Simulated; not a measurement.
**Polarisability and absorbance of two-dimensional VO2 (model structure)**

A sheet has no bulk dielectric constant, so the results for VO2 (model structure) are given per area. The cell was made here by substitution or stacking, whether or not such a phase is known.

Program: an electronic-structure code. Level of theory: DFT, PBE, plane-wave PAW, default files, scalar-relativistic, independent-particle optical response without local fields. Results are calculated unless marked as measured.

## 1. Starting point

The cell holds 3 atoms: 1 V and 2 O. Its edges and angles: a = 2.571 Å, b = 2.571 Å, c = 28.578 Å, α = 90.0°, β = 90.0°, γ = 120.0°. All S replaced by O in a single layer of VS2. Vacuum lies along c. The height across the vacuum is the one that the program set for its solve, not the one typed.

## 2. Relaxation

The structure was built or cut out here, so it is relaxed before any spectrum is computed.

This step: DFT, PBE, plane-wave PAW, default files, scalar-relativistic, relaxation.

input.yaml

```yaml
crystal:
  lattice:
    - [2.57133095, 0.0, 0.0]
    - [-1.28566547, 2.22683792, 0.0]
    - [0.0, 0.0, 18.96166474]
  atoms:
    - { symbol: V, position: [0.0, 0.0, 0.5], spin: 2.0 }
    - { symbol: O, position: [0.33333333, 0.66666667, 0.56299323] }
    - { symbol: O, position: [0.33333333, 0.66666667, 0.43700677] }
  periodic: [true, true, false]
magnetization:
  spin_polarized: true
kpoints:
  mp_grid: { grid: [12, 12, 1] }
scf:
  occupations: { method: fermi_dirac, width: 0.05 }
hamiltonian:
  xc: pbe
  pseudopotentials: { kind: paw }
output:
  forces: true
  stress: true
relax:
  f_tol: 0.02
  max_steps: 50
  cell: {}
```

Started as:

```
dft run input.yaml --threads 4 --pin off --max-ram 8192MiB --backend cpu --events-out ev --progress --plain --runs-dir out
```

Numbers of over 12 decimals in the logs are rounded to 6 here.

What it wrote:

```text
Warning: crystal.periodic: the lattice vector that does not repeat stood 0.000° off the slab's normal, 18.962 Å along it as the deck builds it. The run solves the slab on a vector along the normal, 28.578 Å long, with every atom where it was (on the deck's vector they left 16.57 Å outside them, and the widest stretch free of ions among them is 1.19 Å). A fractional position that the run reports is one of the run's ce [...]
crystal.periodic: the lattice vector that does not repeat stood 0.000° off the slab's normal, 18.962 Å along it as the deck builds it. The run solves the slab on a vector along the normal, 28.578 Å long, with every atom where it was (on the deck's vector they left 16.57 Å outside them, and the widest stretch free of ions among them is 1.19 Å). A fractional position that the run reports is one of the run's cell, which [...]
Engine: dft, x86_64-unknown-linux-gnu
Pseudopotentials: kind: paw
Pseudopotential: V, paw, valence charge 13, recommended cutoff 420 eV (normal), V.paw
Pseudopotential: O, paw, valence charge 6, recommended cutoff 420 eV (normal), O.paw
Functional definition: PBE
  parameter kappa = 0.804
  parameter beta = 0.066725
  exchange = pbe_x(kappa = kappa, mu = beta*pi^2/3)
  correlation = pbe_c(beta = beta)
Crystal: 3 atoms, lattice volume = 163.635 Å³
Basis set: ecut = 420 eV, 3269 PW (Γ), exchange–correlation on 36×36×384 points (8 copies of the dense FFT grid, shifted against one another)
Bands: 18, of which v1, the nominal top of the filled ones, is band 13 counted from 1 (12 counted from 0)
Symmetry: 12 space group operations
Space group: P-6m2 (ITA 187), of the structure as read, at distance tolerance 5.5e-5 Å
Magnetic group: BNS 187.209 (UNI 1439), of the structure as read, at distance tolerance 5.5e-5 Å
k-points: 19 of 144 (time reversal used)
Non-local potential: V, projectors of the file, l = 0: 3, l = 1: 2, l = 2: 3, l = 3: 1
Non-local potential: O, projectors of the file, l = 0: 2, l = 1: 2, l = 2: 1
PAW form: soft (Blöchl's): semilocal exchange-correlation on the pseudo side does not see the compensation charge
PAW one-centre angular grid: V, 590 points (default); XC on 64 Gauss nodes
PAW one-centre angular grid: O, 110 points (default); XC on 64 Gauss nodes
Initial density: superposition of atomic densities (neutral atoms: chi_scale 0, normalization atom)
Starting moments: Σ|m| = 2 μB on 1 of 3 sites
Initial wavefunctions: pseudopotential atomic-orbital guess
Functional: x = pbe(κ = 0.804, μ = 0.219515), c = pbe(β = 0.066725)
SCF iter   1: F=—  HF=-4051.743026 eV  |F-HF|=—  |Δ(HF+E_count)|=         —  Δρ=6.01e-2 (↑6.01e-2 ↓4.12e-2)  dr2=1.47e1  dr2_m=7.38e-1  M=1.000 μB ∫|m|=1.225 μB  β_m=0.30  ethr=3.10e-3  ⟨swp⟩=13.7  Hψ=6200  notcnv=0
Mixer restart at iter 1: flushing history
preconditioner: auto → Resta (q_TF=auto, 1.995 Å⁻¹)  ε∞=1.7  [insulator: Δε(μ)=0.600 eV  Ē_g=14.037 eV  σ=0.050 eV  W_gap=0.99  n_scr=18 (ndim 8)  ℏωp=12.0 eV  f_vac=0.798  D(μ)=0.00/eV (n_scr^D=0)  ε∞_Penn≈1.7  vacuum switching on, ρ_ref=1.4e-2 e/Å³]
spin=Collinear: Resta preconditioning applied to the charge; magnetization (m = ρ↑ − ρ↓) channel mixes plain (no charge-response kernel on spin).
SCF iter   2: F=—  HF=-4046.135995 eV  |F-HF|=—  |Δ(HF+E_count)|=    5.61e0  Δρ=2.44e-2 (↑2.44e-2 ↓1.53e-2)  dr2=1.38e0  dr2_m=2.96e-1  M=0.984 μB ∫|m|=1.223 μB  β_m=0.36  ethr=3.10e-3  ⟨swp⟩=5.4  Hψ=2521  notcnv=0  defer=38
SCF iter   3: F=—  HF=-4045.919429 eV  |F-HF|=—  |Δ(HF+E_count)|=   2.17e-1  Δρ=1.37e-2 (↑1.02e-2 ↓1.37e-2)  dr2=3.27e-1  dr2_m=9.77e-2  M=0.918 μB ∫|m|=1.152 μB  β_m=0.68  ethr=3.10e-3  ⟨swp⟩=4.5  Hψ=2179  notcnv=0  defer=37
SCF iter   4: F=—  HF=-4047.670698 eV  |F-HF|=—  |Δ(HF+E_count)|=    1.75e0  Δρ=6.41e-3 (↑3.85e-3 ↓6.41e-3)  dr2=7.01e-2  dr2_m=2.16e-2  M=0.836 μB ∫|m|=0.972 μB  β_m=0.78  ethr=1.31e-3  ⟨swp⟩=5.1  Hψ=2220  notcnv=0  defer=37
SCF iter   5: F=—  HF=-4048.062254 eV  |F-HF|=—  |Δ(HF+E_count)|=         —  Δρ=4.85e-3 (↑1.70e-3 ↓4.85e-3)  dr2=2.77e-2  dr2_m=1.56e-2  M=0.739 μB ∫|m|=0.783 μB  β_m=0.78  ethr=2.80e-4  ⟨swp⟩=4.4  Hψ=2156  notcnv=0  defer=38
SCF iter   6: F=—  HF=-4048.098410 eV  |F-HF|=—  |Δ(HF+E_count)|=   3.62e-2  Δρ=8.27e-4 (↑8.27e-4 ↓4.10e-4)  dr2=4.99e-4  dr2_m=3.51e-4  M=0.735 μB ∫|m|=0.756 μB  β_m=0.82  ethr=1.11e-4  ⟨swp⟩=3.8  Hψ=1868  notcnv=0  defer=38
SCF iter   7: F=—  HF=-4048.098899 eV  |F-HF|=—  |Δ(HF+E_count)|=   4.89e-4  Δρ=3.46e-4 (↑3.46e-4 ↓1.71e-4)  dr2=9.95e-5  dr2_m=9.22e-5  M=0.735 μB ∫|m|=0.752 μB  β_m=0.91  ethr=2.00e-6  ⟨swp⟩=4.3  Hψ=1911  notcnv=0  defer=38
SCF iter   8: F=—  HF=-4048.099041 eV  |F-HF|=—  |Δ(HF+E_count)|=   1.42e-4  Δρ=1.68e-4 (↑1.68e-4 ↓3.72e-5)  dr2=6.56e-5  dr2_m=7.52e-6  M=0.734 μB ∫|m|=0.749 μB  β_m=0.89  ethr=3.98e-7  ⟨swp⟩=3.4  Hψ=1352  notcnv=0  defer=38
SCF iter   9: F=—  HF=-4048.099051 eV  |F-HF|=—  |Δ(HF+E_count)|=   9.75e-6  Δρ=3.83e-5 (↑3.83e-5 ↓1.45e-5)  dr2=7.53e-6  dr2_m=2.90e-7  M=0.734 μB ∫|m|=0.749 μB  β_m=0.94  ethr=2.62e-7  ⟨swp⟩=3.3  Hψ=1391  notcnv=0  defer=38
SCF iter  10: F=—  HF=-4048.099056 eV  |F-HF|=—  |Δ(HF+E_count)|=   5.43e-6  Δρ=1.26e-5 (↑1.26e-5 ↓5.28e-6)  dr2=3.37e-7  dr2_m=2.83e-8  M=0.734 μB ∫|m|=0.749 μB  β_m=0.82  ethr=3.01e-8  ⟨swp⟩=4.2  Hψ=1623  notcnv=0  defer=38
SCF iter  11: F=—  HF=-4048.099056 eV  |F-HF|=—  |Δ(HF+E_count)|=   2.34e-8  Δρ=2.57e-6 (↑2.57e-6 ↓1.74e-6)  dr2=3.16e-8  dr2_m=1.35e-9  M=0.734 μB ∫|m|=0.749 μB  β_m=0.91  ethr=1.35e-9  ⟨swp⟩=3.2  Hψ=1404  notcnv=0  defer=38
SCF iter  12: F=—  HF=-4048.099056 eV  |F-HF|=—  |Δ(HF+E_count)|=   3.56e-8  Δρ=7.18e-7 (↑5.65e-7 ↓7.18e-7)  dr2=5.42e-10  dr2_m=4.33e-10  M=0.734 μB ∫|m|=0.749 μB  β_m=0.92  ethr=1.27e-10  ⟨swp⟩=4.2  Hψ=1769  notcnv=0  defer=38
SCF iter  13: F=-4048.099056 eV  HF=-4048.099056 eV  |F-HF|=9.82e-11  |Δ(HF+E_count)|=  3.26e-10  Δρ=1.53e-7 (↑6.89e-8 ↓1.53e-7)  dr2=9.81e-11  dr2_m=3.49e-12  M=0.734 μB ∫|m|=0.749 μB  ethr=2.17e-12  ⟨swp⟩=1.3  Hψ=2392  notcnv=0
SCF 1 converged in 13 iterations: F = -4048.099056 eV  dr2 = 9.81e-11
  greatest PAW one-centre occupation: 1.000 electrons in one spin orbital (limit 2), on the V atom at site 0 (counted from 0), in its partial waves of l = 0
relax step   1: F+E_penalty+E_count = -4048.09905618 eV  Δ(F+E_penalty+E_count) = +0.000e0 eV  max|allowed force component| = 7.879e-1 eV/Å  Δτ_max = 0.0000 Å  P = +20.838 N/m  Ω = 163.635 Å³  fix = [c, alpha, beta]  reactions: c +0.000 N/m  (13 SCF iters, dr2 threshold 1.00e-7 eV, accepted)
Crystal: 3 atoms, lattice volume = 179.704 Å³
[...]
SCF iter   8: F=—  HF=-4048.562456 eV  |F-HF|=—  |Δ(HF+E_count)|=   5.74e-7  Δρ=6.81e-6 (↑6.41e-6 ↓6.81e-6)  dr2=1.40e-7  dr2_m=9.65e-9  M=0.673 μB ∫|m|=0.712 μB  β_m=0.92  ethr=6.51e-9  ⟨swp⟩=3.6  Hψ=1603  notcnv=0
SCF iter   9: F=—  HF=-4048.562457 eV  |F-HF|=—  |Δ(HF+E_count)|=   2.61e-7  Δρ=8.23e-6 (↑8.23e-6 ↓6.20e-6)  dr2=3.09e-7  dr2_m=4.70e-9  M=0.673 μB ∫|m|=0.712 μB  β_m=0.84  ethr=5.60e-10  ⟨swp⟩=3.1  Hψ=1425  notcnv=0
SCF iter  10: F=-4048.562457 eV  HF=-4048.562457 eV  |F-HF|=2.30e-8  |Δ(HF+E_count)|=   1.42e-7  Δρ=3.53e-6 (↑3.53e-6 ↓2.40e-6)  dr2=4.63e-8  dr2_m=1.15e-9  M=0.673 μB ∫|m|=0.712 μB  ethr=5.60e-10  ⟨swp⟩=3.5  Hψ=2882  notcnv=0
SCF 3 converged in 10 iterations: F = -4048.562457 eV  dr2 = 4.63e-8
relax step   3: F+E_penalty+E_count = -4048.56245663 eV  Δ(F+E_penalty+E_count) = -2.537e-2 eV  max|allowed force component| = 2.811e-1 eV/Å  Δτ_max = 0.0057 Å  P = +1.473 N/m  Ω = 183.036 Å³  energy of the carried Pulay correction = -1.808e-2 eV  fix = [c, alpha, beta]  reactions: c +0.000 N/m  (10 SCF iters, dr2 threshold 3.00e-7 eV, accepted)
[...]
relax step   4: F+E_penalty+E_count = -4048.56557383 eV  Δ(F+E_penalty+E_count) = -3.117e-3 eV  max|allowed force component| = 8.682e-3 eV/Å  Δτ_max = 0.0074 Å  P = +0.072 N/m  Ω = 184.255 Å³  energy of the carried Pulay correction = -1.915e-2 eV  fix = [c, alpha, beta]  reactions: c +0.000 N/m  (7 SCF iters, dr2 threshold 3.00e-7 eV, accepted)
[...]
relax step   5: F+E_penalty+E_count = -4048.56552152 eV  Δ(F+E_penalty+E_count) = +5.231e-5 eV  max|allowed force component| = 5.393e-4 eV/Å  Δτ_max = 0.0002 Å  P = +0.003 N/m  Ω = 184.323 Å³  energy of the carried Pulay correction = -1.921e-2 eV  fix = [c, alpha, beta]  reactions: c +0.000 N/m  (5 SCF iters, dr2 threshold 8.56e-9 eV, accepted)
[...]
relax step   6: F+E_penalty+E_count = -4048.60839225 eV  Δ(F+E_penalty+E_count) = -4.287e-2 eV  max|allowed force component| = 6.243e-3 eV/Å  Δτ_max = 0.0000 Å  P = +1.249 N/m  Ω = 184.323 Å³  fix = [c, alpha, beta]  reactions: c +0.000 N/m  stress off target by 1.25e0 N/m on what of the cell is left free  SCF on the basis re-selected at this cell (its energy is not comparable with the rows above)  (9 SCF iters)
[...]
relax step   7: F+E_penalty+E_count = -4048.60927761 eV  Δ(F+E_penalty+E_count) = -8.854e-4 eV  max|allowed force component| = 1.836e-3 eV/Å  Δτ_max = 0.0017 Å  P = +0.136 N/m  Ω = 185.777 Å³  energy of the carried Pulay correction = -1.289e-3 eV  fix = [c, alpha, beta]  reactions: c +0.000 N/m  (6 SCF iters, dr2 threshold 3.00e-7 eV, accepted)
[...]
relax step   8: F+E_penalty+E_count = -4048.60913430 eV  Δ(F+E_penalty+E_count) = +1.433e-4 eV  max|allowed force component| = 4.017e-4 eV/Å  Δτ_max = 0.0002 Å  P = -0.004 N/m  Ω = 185.961 Å³  energy of the carried Pulay correction = -1.459e-3 eV  fix = [c, alpha, beta]  reactions: c -0.000 N/m  (5 SCF iters, dr2 threshold 3.01e-8 eV, accepted)
iter 1 solved again at ethr=1.31e-7 eV; its pass at ethr=3.10e-3 eV (dr2=3.28e-5 eV) is discarded
SCF iter   1: F=—  HF=-4048.610023 eV  |F-HF|=—  |Δ(HF+E_count)|=         —  Δρ=2.48e-5 (↑2.48e-5 ↓2.45e-5)  dr2=3.63e-7  dr2_m=5.99e-9  M=0.698 μB ∫|m|=0.745 μB  β_m=0.65  ethr=1.31e-7  ⟨swp⟩=6.2  Hψ=9169  notcnv=0
preconditioner: auto → LDOS  [metal: Δε(μ)=0.069 eV  Ē_g=11.079 eV  σ=0.050 eV  W_gap=0.33  n_scr=16 (ndim 8)  ℏωp=11.2 eV  f_vac=0.816  D(μ)=1.66/eV (n_scr^D=10)]
spin=Collinear: LDOS preconditioning applied to the charge; magnetization (m = ρ↑ − ρ↓) channel mixes plain (no charge-response kernel on spin).
SCF iter   2: F=—  HF=-4048.610433 eV  |F-HF|=—  |Δ(HF+E_count)|=   4.10e-4  Δρ=8.57e-6 (↑8.57e-6 ↓8.34e-6)  dr2=7.01e-8  dr2_m=5.98e-10  M=0.698 μB ∫|m|=0.745 μB  β_m=0.54  ethr=1.45e-9  ⟨swp⟩=3.9  Hψ=1693  notcnv=0
SCF iter   3: F=—  HF=-4048.610503 eV  |F-HF|=—  |Δ(HF+E_count)|=   6.99e-5  Δρ=3.54e-6 (↑3.54e-6 ↓3.41e-6)  dr2=9.62e-9  dr2_m=2.19e-10  M=0.698 μB ∫|m|=0.745 μB  β_m=0.70  ethr=2.80e-10  ⟨swp⟩=3.2  Hψ=1184  notcnv=0
SCF iter   4: F=—  HF=-4048.610533 eV  |F-HF|=—  |Δ(HF+E_count)|=   3.03e-5  Δρ=3.17e-7 (↑3.17e-7 ↓2.06e-7)  dr2=9.81e-11  dr2_m=7.71e-11  M=0.698 μB ∫|m|=0.745 μB  β_m=0.84  ethr=3.85e-11  ⟨swp⟩=3.9  Hψ=1588  notcnv=0
SCF iter   5: F=—  HF=-4048.610533 eV  |F-HF|=—  |Δ(HF+E_count)|=   2.74e-7  Δρ=1.21e-7 (↑7.57e-8 ↓1.21e-7)  dr2=4.87e-11  dr2_m=3.18e-12  M=0.698 μB ∫|m|=0.745 μB  β_m=0.84  ethr=1.00e-12  ⟨swp⟩=4.8  Hψ=1868  notcnv=0
SCF iter   6: F=-4048.610533 eV  HF=-4048.610533 eV  |F-HF|=5.23e-11  |Δ(HF+E_count)|=   1.02e-9  Δρ=7.02e-8 (↑7.02e-8 ↓2.38e-8)  dr2=1.56e-11  dr2_m=1.40e-12  M=0.698 μB ∫|m|=0.745 μB  ethr=1.00e-12  ⟨swp⟩=7.8  Hψ=4116  notcnv=0
SCF 9 converged in 6 iterations: F = -4048.610533 eV  dr2 = 1.56e-11
relax step   9: F+E_penalty+E_count = -4048.61053278 eV  Δ(F+E_penalty+E_count) = -1.398e-3 eV  max|allowed force component| = 7.716e-5 eV/Å  Δτ_max = 0.0000 Å  P = +0.009 N/m  Ω = 185.961 Å³  fix = [c, alpha, beta]  reactions: c +0.000 N/m  stress off target by 8.56e-3 N/m on what of the cell is left free  SCF on the basis re-selected at this cell (its energy is not comparable with the rows above)  (6 SCF iters)
basis re-selected at this cell: Δ(F+E_penalty+E_count) = -1.398e-3 eV, ΔP = +0.012 N/m vs the last step (what re-selecting the basis moved, of the pressure what is left beyond the Pulay correction that the steps carried, after the strain that the cell walked since its last selection, with what the two solves' SCF thresholds leave and, on support functions, any second-order correction that the steps lacked; it is no m [...]
SCF converged after 6 iterations
Magnetization: 0.6976 μB (12.8488 up, 12.1512 down)
Absolute magnetization: 0.7453 μB (∫|ρ↑−ρ↓|, with the PAW one-centre terms)
Spin contamination: 0.0051 ħ² per cell (⟨S²⟩ above its minimum at these occupations)
Per-site moments (μB) at R_I (Å): [(0.480684, 0.803070), (-0.000788521, 0.803070), (-0.000788521, 0.803070)]
Free energy (F): -4048.610533 eV
Harris-Foulkes:  -4048.610533 eV  (|F-HF|=5.23e-11)
Internal energy: -4048.597204 eV  (E = F + TS)
E sigma→0 (E₀):  -4048.603868 eV
Entropy (-TS):   -0.013329 eV (-4.443 meV/atom)
Fermi energy:    -7.624538 eV
--- Per-component energies (eV) ---
  E_band       = -672.490715
  E_kinetic    = 685.331231
  E_local      = -54714.473807  (includes V_loc(G=0)·N_el)
  E_nonlocal   = 46.021411
  E_hartree    = 26964.302864
  E_xc         = -278.025628
  E_vxc        = -353.696747  (∫ρ·V_xc dr)
  E_paw        = -1425.635026  (= ΣΔE_a)
  E_vpaw       = -264.283452  (= ΣTr[D̂ρ^β])
  E_aug_tail   = 0.005141  (compensation charges beyond the density's cutoff)
  E_ewald      = 24673.876611
  E_smearing   = -0.013329  (= −TS)
  E_closure    = -0.000000  (closes the sum)
  Σ components = -4048.610533   (vs F -4048.610533, Δ=0.00e0)
--- Forces (eV/Å), atoms counted from 1 ---
  atom   1  V     -0.00000000     0.00000000    -0.00000000
  atom   2  O      0.00000000    -0.00000000    -0.00007716
  atom   3  O      0.00000000    -0.00000000     0.00007716
  max |Σ_I F_I| component: 3.59e-16 eV/Å
--- 2D stress c σ (N/m, compression-positive) ---
        0.008562      -0.000000       0.000000
       -0.000000       0.008562       0.000000
        0.000000       0.000000       0.000000
  P = ½ c Tr σ = 0.0086 N/m
--- Relaxed structure (7 steps of the walk, 7 accepted, 2 SCFs on fresh bases) ---
  F+E_penalty+E_count = -4048.61053278 eV   max|allowed force component| = 7.716e-5 eV/Å   (the final SCF, on the basis selected at the relaxed cell)
  cell:  # Å, volume = 185.9612 Å³
    - [2.741140, -3.077390927324519e-9, 0]
    - [-1.370570, 2.373897, 0]
    - [0, 0, 28.577826]
  atoms:
    - { symbol: V, position: [-4.934324549294137e-17, -2.4671622953265843e-17, 0.331755] }
    - { symbol: O, position: [0.333333, 0.666667, 0.371430] }
    - { symbol: O, position: [0.333333, 0.666667, 0.292080] }
```

The job ended after 9.3 s (4 threads of AMD EPYC 9R45, shared host; peak memory 0.61 GiB; 34 s of CPU time).

With the open boundary the program solves in a cell lengthened to 28.6 Å along the normal; volumes below are of that cell.

Step by step:

```tsv
step	energy less that of the first step (eV)	largest force component (eV/Å)	volume (Å³)
1	0.0000	0.7879	163.63
2	-0.4380	0.6031	179.70
3	-0.4634	0.2811	183.04
4	-0.4665	0.0087	184.26
5	-0.4665	0.0005	184.32
6*	-0.5093	0.0062	184.32
7	-0.5102	0.0018	185.78
8	-0.5101	0.0004	185.96
9*	-0.5115	0.0001	185.96
```

Relaxation steps marked * repeat the geometry before them on a plane-wave basis chosen anew for their cell, so energy and pressure can jump there.

The run keeps the 12 symmetry operations that it works with, so distortions that break them were not tested.

```tsv
cell as run	before	after	change
a (Å)	2.571	2.741	+6.6 %
b (Å)	2.571	2.741	+6.6 %
```

The atoms that moved most (Å, along periodic axes as changes of fractional coordinates times the final cell, across vacuum about the mean position):

```tsv
atom	dx	dy	dz	length
O2	0.000	0.000	-0.061	0.061
O3	0.000	0.000	0.061	0.061
```

The relaxed structure:

```xyz
3
Lattice="2.7411 0.0000 0.0000 -1.3706 2.3739 0.0000 0.0000 0.0000 28.5778" Properties=species:S:1:pos:R:3
V     0.0000    0.0000    9.4808
O     0.0000    1.5826   10.6147
O     0.0000    1.5826    8.3470
```

The relaxation ends with a largest force component of 7.7e-5 eV/Å.

[end of part 1 of 2]

[Logs are printed without paths, hosts, clocks, repeated set-up lines and the standing remarks that a program may print on its own settings, such as how far it seeks lower states.]

[Hosts, paths, dates, database ids (printed as entryN), source tags and the programs' standing remarks are cut or masked in the printed files.]
